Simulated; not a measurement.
# Calculated records

## Localised basis functions on Pnnm (COD entry) AlH3, size series (192 atoms)

The cell holds 192 atoms: 48 Al and 144 H. Cell: a = 10.761 Å, b = 14.711 Å, c = 11.550 Å, α = 90.0°, β = 90.0°, γ = 90.0°. It derives from AlH3 (Pnnm, COD entry), repeated 2×2×2. Pnnm (COD entry) AlH3 (cell 5.381, 7.356, 5.775, 90, 90, 90), 2 x 2 x 2 conventional cells; ideal positions.

* method: Kohn-Sham DFT, PBE, PAW (set soft_2), plane waves (and 3 further levels or steps)
* program: unnamed code
* settings of one run: cutoff 420 eV, 1×1×1 k-mesh, fixed occupations, threads 4, repeats 1×1×1, PAW set soft 2
* cost: 12 runs, 8.6 min in all on 4 threads of Arm Neoverse V2, shared host (the runs of this entry)
* notes: One k-point samples the zone, so gaps and level spacings can miss the band edges.
* free energy per atom: -146.2380 eV/atom
* density: 1.308 g/cm³
* pressure: 0.2511 GPa
* r.m.s. force component: 0.3668 eV/Å
* spacing of highest filled and lowest empty level: 3.085 eV
* wall time of the 11 DFT runs: 8.6 min

Against plane waves at 750 eV, the forces differ by 0.30 meV/Å (0.081 %) with support functions medium, and by 0.074 meV/Å in the closest run (support functions high). At 192 atoms the fastest of the runs at a preset level, support functions low, takes 2.4 times the time of plane waves, in 8 SCF cycles against 7.

[Hosts, paths, dates, database ids (printed as entryN), source tags and the programs' standing remarks are cut or masked in the printed files.]
